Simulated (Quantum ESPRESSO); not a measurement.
Consider TlF (Fmmm).

```
CELL_PARAMETERS angstrom
0.00000 2.74750 3.04000
2.59000 0.00000 3.04000
2.59000 2.74750 0.00000
ATOMIC_POSITIONS crystal
Tl 0.00000 0.00000 0.00000
F 0.50000 0.50000 0.50000
```

Absorber: atom 2, with 2 Tl at 2.59 Å, 2 Tl at 2.75 Å and 2 Tl at 3.04 Å (distorted octahedral, site symmetry mmm). Method: Quantum ESPRESSO XSpectra, PBE, full core hole (charged cell), 8-atom cell with 5.5 Å between holes, 5×5×5 k points, dipole transitions, Lorentzian half width 0.3 eV up to 4 eV, rising linearly to 2.5 eV at 25 eV (counted from xe0, 0.9 eV below the zero used here), without spin-orbit coupling.

The database entry behind the starting cell is an old determination (1935), so it need not match the best structure at ambient conditions.

**Question.** Predict the near-edge structure at the F K edge.

Main maxima up to 24 eV above the zero (height): 2.1 eV (1.56), 4.3 eV (1.18), 15.4 eV (1.52) and 22.0 eV (1.07). A K edge sees empty p states on the absorber. The total-energy difference plus the lowest empty eigenvalue puts the zero at 691.70 eV. One term is added: -9.97 eV, since the hole is spin-paired here and a spin-polarised one costs that much less in the free atom (computed apart). The photon energy is then 681.73 eV. The functional and the charged cell's background leave an error of a few eV in such absolute values.

The F K spectrum (energy from the lowest empty level; intensity scaled to a mean of 1 over the first 20 eV; the points at xe0, where the cut of filled states can leave a spike, are interpolated; polarised curves are means over the symmetry-equivalent atoms):

| E (eV) | isotropic | ε ∥ x | ε ∥ y | ε ∥ z |
| --- | --- | --- | --- | --- |
| -2.0 | 0.04 | 0.03 | 0.04 | 0.04 |
| -1.4 | 0.05 | 0.04 | 0.06 | 0.06 |
| -0.8 | 0.07 | 0.05 | 0.08 | 0.08 |
| -0.2 | 0.12 | 0.07 | 0.14 | 0.15 |
| 0.4 | 0.29 | 0.15 | 0.33 | 0.38 |
| 1.0 | 0.84 | 0.28 | 0.92 | 1.33 |
| 1.6 | 1.33 | 0.58 | 1.46 | 1.94 |
| 2.2 | 1.54 | 0.94 | 2.75 | 0.92 |
| 2.8 | 1.10 | 1.34 | 1.17 | 0.78 |
| 3.4 | 1.09 | 1.44 | 1.06 | 0.76 |
| 4.0 | 1.11 | 1.66 | 0.93 | 0.74 |
| 4.6 | 1.13 | 1.78 | 0.99 | 0.63 |
| 5.2 | 0.94 | 1.52 | 0.79 | 0.50 |
| 5.8 | 0.71 | 1.16 | 0.59 | 0.38 |
| 6.4 | 0.54 | 0.87 | 0.46 | 0.29 |
| 7.0 | 0.43 | 0.67 | 0.34 | 0.27 |
| 7.6 | 0.38 | 0.53 | 0.30 | 0.30 |
| 8.2 | 0.37 | 0.44 | 0.29 | 0.39 |
| 8.8 | 0.43 | 0.38 | 0.32 | 0.60 |
| 9.4 | 0.56 | 0.37 | 0.40 | 0.90 |
| 10.0 | 0.68 | 0.39 | 0.51 | 1.13 |
| 10.6 | 0.80 | 0.42 | 0.66 | 1.31 |
| 11.2 | 0.95 | 0.48 | 0.86 | 1.52 |
| 11.8 | 1.09 | 0.58 | 1.07 | 1.61 |
| 12.4 | 1.19 | 0.70 | 1.26 | 1.60 |
| 13.0 | 1.27 | 0.83 | 1.41 | 1.56 |
| 13.6 | 1.35 | 0.98 | 1.50 | 1.56 |
| 14.2 | 1.43 | 1.15 | 1.55 | 1.58 |
| 14.8 | 1.49 | 1.32 | 1.57 | 1.58 |
| 15.4 | 1.52 | 1.49 | 1.53 | 1.54 |
| 16.0 | 1.49 | 1.59 | 1.45 | 1.44 |
| 16.6 | 1.41 | 1.56 | 1.37 | 1.30 |
| 17.2 | 1.30 | 1.43 | 1.32 | 1.16 |
| 17.8 | 1.20 | 1.28 | 1.28 | 1.03 |
| 18.4 | 1.11 | 1.17 | 1.23 | 0.93 |
| 19.0 | 1.05 | 1.11 | 1.17 | 0.86 |
| 19.6 | 1.02 | 1.11 | 1.14 | 0.83 |
| 20.2 | 1.03 | 1.14 | 1.12 | 0.82 |
| 20.8 | 1.05 | 1.18 | 1.12 | 0.83 |
| 21.4 | 1.06 | 1.22 | 1.12 | 0.85 |
| 22.0 | 1.07 | 1.23 | 1.11 | 0.86 |
| 22.6 | 1.06 | 1.22 | 1.09 | 0.87 |
| 23.2 | 1.03 | 1.19 | 1.05 | 0.86 |
| 23.8 | 1.01 | 1.15 | 1.01 | 0.86 |
| 24.4 | 0.98 | 1.11 | 0.98 | 0.85 |
| 25.0 | 0.96 | 1.08 | 0.94 | 0.85 |
| 25.6 | 0.94 | 1.05 | 0.91 | 0.87 |
| 26.2 | 0.93 | 1.03 | 0.88 | 0.89 |
| 26.8 | 0.93 | 1.01 | 0.86 | 0.93 |
| 27.4 | 0.93 | 0.98 | 0.84 | 0.97 |
| 28.0 | 0.93 | 0.95 | 0.82 | 1.01 |
| 28.6 | 0.93 | 0.92 | 0.82 | 1.04 |
| 29.2 | 0.92 | 0.89 | 0.81 | 1.06 |
| 29.8 | 0.92 | 0.87 | 0.81 | 1.08 |
| 30.4 | 0.91 | 0.85 | 0.81 | 1.09 |
| 31.0 | 0.92 | 0.83 | 0.82 | 1.10 |
| 31.6 | 0.92 | 0.83 | 0.84 | 1.10 |

The holes are only 5.5 Å apart, so the shape is probably not converged with cell size; no larger cell was run here. The structure is a published determination, not relaxed.

What the underlying runs cost (PBE, TlF, cutoff 57 Ry), on shared hosts:

| program | run | atoms | k-mesh | core hole | hardware | wall time |
| --- | --- | --- | --- | --- | --- | --- |
| Quantum ESPRESSO's pw.x | SCF | 2 | 8×8×8 | – | 4 MPI ranks of Arm Neoverse V1 | 15 s |
| Quantum ESPRESSO's pw.x | SCF | 8 | 4×4×4 | FCH | 4 MPI ranks of Arm Neoverse V1 | 49 s |
| Quantum ESPRESSO's xspectra.x | a stored spectrum broadened anew | 8 | 5×5×5 | FCH | 1 thread of Arm Neoverse V1 | 5.5 s |

Each time is that of one step. Some steps read the files of earlier runs, which need not all be listed here.

[Banner, clock and machine lines of the logs are left out without a mark of their own.]

[Logs are printed without paths, hosts, clocks, repeated set-up lines and the standing remarks that a program may print on its own settings, such as how far it seeks lower states.]

[Hosts, paths, dates, database ids (printed as entryN), source tags and the programs' standing remarks are cut or masked in the printed files.]

[Lists of maxima count a maximum above −3 eV only where it reaches 4 % of the highest in the window and stands out from its surroundings by 2 % of it (1.5 % where it reaches 55 %); shoulders and weaker maxima are passed over, and of the rest the first, up to two pre-edge ones and the few strongest are named.]

[This study's Quantum ESPRESSO runs used version 7.5.]
